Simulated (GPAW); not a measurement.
```
Si K-edge XANES of Si on a C site in HfC
1.0
     0.00000    4.65000    4.65000
     4.65000    0.00000    4.65000
     4.65000    4.65000    0.00000
Hf Si C
8 1 7
Direct
  0.25000 0.25000 0.25000
  0.26036 0.26036 0.73964
  0.26036 0.73964 0.26036
  0.73964 0.26036 0.26036
  0.26036 0.73964 0.73964
  0.73964 0.26036 0.73964
  0.73964 0.73964 0.26036
  0.75000 0.75000 0.75000
  0.00000 0.00000 0.00000
  0.00000 0.00000 0.50000
  0.00000 0.50000 0.00000
  0.50000 0.00000 0.00000
  0.00000 0.50000 0.50000
  0.50000 0.00000 0.50000
  0.50000 0.50000 0.00000
  0.50000 0.50000 0.50000
# method: X-ray absorption from dipole matrix elements to empty bands, plane-wave PAW PBE (and 2 further levels or steps)
# program: GPAW 26.7.0
# settings of one run: absorber element Si, edge K, core hole XCH, cutoff 400 eV, 4×4×4 k-mesh, smearing width 0.1 eV, charge keyword -1 e, hole distance 6.576 Å, k mesh spectrum 5×5×5, empty bands 136, core width tabulated 0.48 eV
# cost: 7 runs, 8.1 min in all on 4 MPI ranks of Arm Neoverse V1, shared host (the runs of this entry)
# notes: The database entry behind the starting cell differs from later determinations by our own check (about 0.2 % long). The mesh is coarse (0.23 Å⁻¹ between points), so small maxima may be mesh ripples.
# absorber and edge: Si K, atom 9 of the ground-state input (counted from 1)
# surroundings: 6 Hf at 2.42 Å (octahedral; the defect atom itself)
# highest intensity below 16 eV: 14.2 eV above the zero, height 2.61
# photon energy of the zero, with the added terms: 1833.8 eV (raw 1848.8 eV; uncertain by a few eV)
```

[Logs are printed without paths, hosts, clocks, repeated set-up lines and the standing remarks that a program may print on its own settings, such as how far it seeks lower states.]

[Hosts, paths, dates, database ids (printed as entryN), source tags and the programs' standing remarks are cut or masked in the printed files.]

[Lists of maxima count a maximum above −3 eV only where it reaches 4 % of the highest in the window and stands out from its surroundings by 2 % of it (1.5 % where it reaches 55 %); shoulders and weaker maxima are passed over, and of the rest the first, up to two pre-edge ones and the few strongest are named.]
